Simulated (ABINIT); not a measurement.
# How slowly RPA converges: CsCaH3 (Pm-3m), part 2 of 2

Wanted: RPA correlation energy of CsCaH3 (Pm-3m), with cost.

ABINIT 10.8.3.22 (patched build); LDA and many-body steps on it, plane waves.

So far. Step 2 (Empty states on the mesh, 2×2×2 mesh, 335 bands): On this mesh the gap is 2.810 eV. Step 3 (RPA energy: 2×2×2 mesh, 59 bands, screening to 43.5 eV): Local fields lower ε∞ by 11 %. On a Γ-centred mesh this coarse the value itself is usually too large, while a short band sum pulls it down.

## Step 5: RPA energy: 2×2×2 mesh, 202 bands, screening to 108.8 eV

Level of this step: RPA screening on LDA, plane waves, norm-conserving pseudopotentials (ABINIT).

File run.abi:

```
acell 3*1.0 Angstrom
rprim 
  4.621186000000 0.000000000000 0.000000000000
  0.000000000000 4.621186000000 0.000000000000
  0.000000000000 0.000000000000 4.621186000000
ntypat 3
znucl 55 20 1
natom 5
typat 1 2 3 3 3
xred 
  0.000000000000 0.000000000000 0.000000000000
  0.500000000000 0.500000000000 0.500000000000
  0.500000000000 0.000000000000 0.500000000000
  0.000000000000 0.500000000000 0.500000000000
  0.500000000000 0.500000000000 0.000000000000
pp_dirpath "pseudos"
pseudos "Cs.upf, Ca.upf, H.upf"
ecut 31
ngkpt 2 2 2
nshiftk 1
shiftk 0 0 0
kptopt 1
chksymbreak 0
istwfk *1
occopt 1
irdwfk 1
optdriver 3
nband 202
ecuteps 4
inclvkb 2
awtr 1
symchi 1
gwcalctyp 1
nfreqre 0
nfreqim 8
gwrpacorr 1
indata_prefix "in"
outdata_prefix "out"
tmpdata_prefix "tmp"
```

Started as:

```console
$ abinit run.abi > log
```

Numbers of over 12 decimals in the logs are rounded to 6 here.

Output:

```text
.Version 10.8.3.22 of ABINIT. v10.8.2 released Aug 2026.

 Symmetries : space group Pm -3 m (#221); Bravais cP (primitive cubic)
[... echo of the input left out ...]
== DATASET  1 ==================================================================
-   mpi_nproc: 1, omp_nthreads: -1 (-1 if OMP is not activated)

--- !DatasetInfo
iteration_state: {dtset: 1, }
dimensions: {natom: 5, nkpt: 4, mband: 202, nsppol: 1, nspinor: 1, nspden: 1, mpw: 5520, }
cutoff_energies: {ecut:  31.0, pawecutdg:  -1.0, }
[...]
[... chi0 elements left out ...]
  [... further frequencies ...]

 For q-point:  0.000010 0.000020 0.000030
  dielectric constant =   4.3448
  dielectric constant without local fields =   4.8957

  Average fulfillment of the sum rule on Im[epsilon] for q-point    1 :     85.29  [%]
[... wings left out ...]
  q-point number  2        q = ( 0.500000, 0.000000, 0.000000) [r.l.u.]
--------------------------------------------------------------------------------
[... chi0 elements left out ...]
  [... further frequencies ...]

  Average fulfillment of the sum rule on Im[epsilon] for q-point    2 :     88.76  [%]

 [... 2 further q-points ...]
```

Elapsed: 55 s, on 1 MPI rank of Arm Neoverse V2, shared host; peak memory 0.52 GiB.

This step gave:

```
ε∞ with local fields, on this mesh, along the program's q direction : 4.345
the same without local fields                                       : 4.896
plasma frequency                                                    : 17.53 eV
plane waves in the screening matrix                                 : 251
RPA correlation energy                                              : -21.52 eV
```

## Step 6: RPA energy: 2×2×2 mesh, 305 bands, screening to 144.2 eV

Changes to run.abi since step 5:

```diff
@@ -27,4 +27,4 @@
 optdriver 3
-nband 202
-ecuteps 4
+nband 305
+ecuteps 5.3
 inclvkb 2
```

Started as:

```console
$ abinit run.abi > log
```

Output:

```text
.Version 10.8.3.22 of ABINIT. v10.8.2 released Aug 2026.

 Symmetries : space group Pm -3 m (#221); Bravais cP (primitive cubic)
[... echo of the input left out ...]
== DATASET  1 ==================================================================
-   mpi_nproc: 1, omp_nthreads: -1 (-1 if OMP is not activated)

--- !DatasetInfo
iteration_state: {dtset: 1, }
dimensions: {natom: 5, nkpt: 4, mband: 305, nsppol: 1, nspinor: 1, nspden: 1, mpw: 5520, }
cutoff_energies: {ecut:  31.0, pawecutdg:  -1.0, }
[...]
[... chi0 elements left out ...]
  [... further frequencies ...]

 For q-point:  0.000010 0.000020 0.000030
  dielectric constant =   4.3432
  dielectric constant without local fields =   4.8961

  Average fulfillment of the sum rule on Im[epsilon] for q-point    1 :     89.43  [%]
[... wings left out ...]
  q-point number  2        q = ( 0.500000, 0.000000, 0.000000) [r.l.u.]
--------------------------------------------------------------------------------
[... chi0 elements left out ...]
  [... further frequencies ...]

  Average fulfillment of the sum rule on Im[epsilon] for q-point    2 :     91.88  [%]

 [... 2 further q-points ...]
```

Elapsed: 2.1 min, on 1 MPI rank; peak memory 0.84 GiB.

This step gave:

```yaml
eps_infinity_with_local_fields_on_this_mesh_along_the_program_s_q_direction: 4.343
the_same_without_local_fields: 4.896
plasma_frequency: 17.53 eV
plane_waves_in_the_screening_matrix: 389
rpa_correlation_energy: -24.47 eV
```

## Step 7: RPA energy: 2×2×2 mesh, 115 bands, screening to 136.1 eV, 14 frequencies

Changes to run.abi since step 6:

```diff
@@ -27,4 +27,4 @@
 optdriver 3
-nband 305
-ecuteps 5.3
+nband 115
+ecuteps 5
 inclvkb 2
@@ -34,3 +34,3 @@
 nfreqre 0
-nfreqim 8
+nfreqim 14
 gwrpacorr 1
```

Started as:

```console
$ abinit run.abi > log
```

Output:

```text
.Version 10.8.3.22 of ABINIT. v10.8.2 released Aug 2026.

 Symmetries : space group Pm -3 m (#221); Bravais cP (primitive cubic)
[... echo of the input left out ...]
== DATASET  1 ==================================================================
-   mpi_nproc: 1, omp_nthreads: -1 (-1 if OMP is not activated)

--- !DatasetInfo
iteration_state: {dtset: 1, }
dimensions: {natom: 5, nkpt: 4, mband: 115, nsppol: 1, nspinor: 1, nspden: 1, mpw: 5520, }
cutoff_energies: {ecut:  31.0, pawecutdg:  -1.0, }
[...]
[... chi0 elements left out ...]
  [... further frequencies ...]

 For q-point:  0.000010 0.000020 0.000030
  dielectric constant =   4.3398
  dielectric constant without local fields =   4.8946

  Average fulfillment of the sum rule on Im[epsilon] for q-point    1 :     74.69  [%]
[... wings left out ...]
  q-point number  2        q = ( 0.500000, 0.000000, 0.000000) [r.l.u.]
--------------------------------------------------------------------------------
[... chi0 elements left out ...]
  [... further frequencies ...]

  Average fulfillment of the sum rule on Im[epsilon] for q-point    2 :     81.19  [%]

 [... 2 further q-points ...]
```

Wall time 58 s (1 MPI rank); peak memory 0.42 GiB.

This step gave:

```
ε∞ with local fields, on this mesh, along the program's q direction : 4.340
the same without local fields                                       : 4.895
plasma frequency                                                    : 17.53 eV
plane waves in the screening matrix                                 : 365
RPA correlation energy                                              : -20.35 eV
```

## Step 8: The rungs together

Times are wall times on 1 MPI rank of Arm Neoverse V2, shared host, good to a factor of about two.

| bands | cutoff (eV) | plane waves | frequencies | E_c (eV/atom) | time |
| --- | --- | --- | --- | --- | --- |
| 59 | 43.5 | 81 | 8 | -2.354 | 10 s |
| 115 | 70.7 | 147 | 8 | -3.410 | 23 s |
| 202 | 108.8 | 251 | 8 | -4.304 | 55 s |
| 305 | 144.2 | 389 | 8 | -4.894 | 2.1 min |
| 115 | 136.1 | 365 | 14 | -4.070 | 58 s |

## Step 9: Outcome

```
2×2×2 mesh, 59 bands, screening to 43.5 eV   : -2.354 eV/atom
2×2×2 mesh, 115 bands, screening to 70.7 eV  : -3.410 eV/atom
2×2×2 mesh, 202 bands, screening to 108.8 eV : -4.304 eV/atom
2×2×2 mesh, 305 bands, screening to 144.2 eV : -4.894 eV/atom
limit by the two highest rungs               : -6.02 eV/atom
```

**Reading.** Rows off the diagonal of bands and cutoff are checks and stay out of the ladder. The energy is still falling: −0.590 eV/atom over the last rung. A line in cutoff^(−3/2) puts the limit near -6.02 eV/atom, 23 % beyond the top rung; the pair below gives -5.29, so the estimate is rough. The value holds the valence electrons of these pseudopotentials alone, on one mesh; differences between structures converge far faster than the total.

[Paths, hosts, dates, memory and timing lines, banners, echoed tables and standing remarks are left out of the program output.]

[Logs are printed without paths, hosts, clocks, repeated set-up lines and the standing remarks that a program may print on its own settings, such as how far it seeks lower states.]

[Runs of the session that timed out or met a known fault of the program may be left out.]

[Hosts, paths, dates, database ids (printed as entryN), source tags and the programs' standing remarks are cut or masked in the printed files.]

[G0W0 gaps are taken among the corrected bands and points alone; a level outside them can change the order at an edge.]

[Where the unnamed code stands beside ABINIT at settings called matched, ABINIT's density can come from a denser mesh and the files from another edition; pairs whose starting gaps differed by over 0.03 eV were left out, so agreement reads better than it is.]
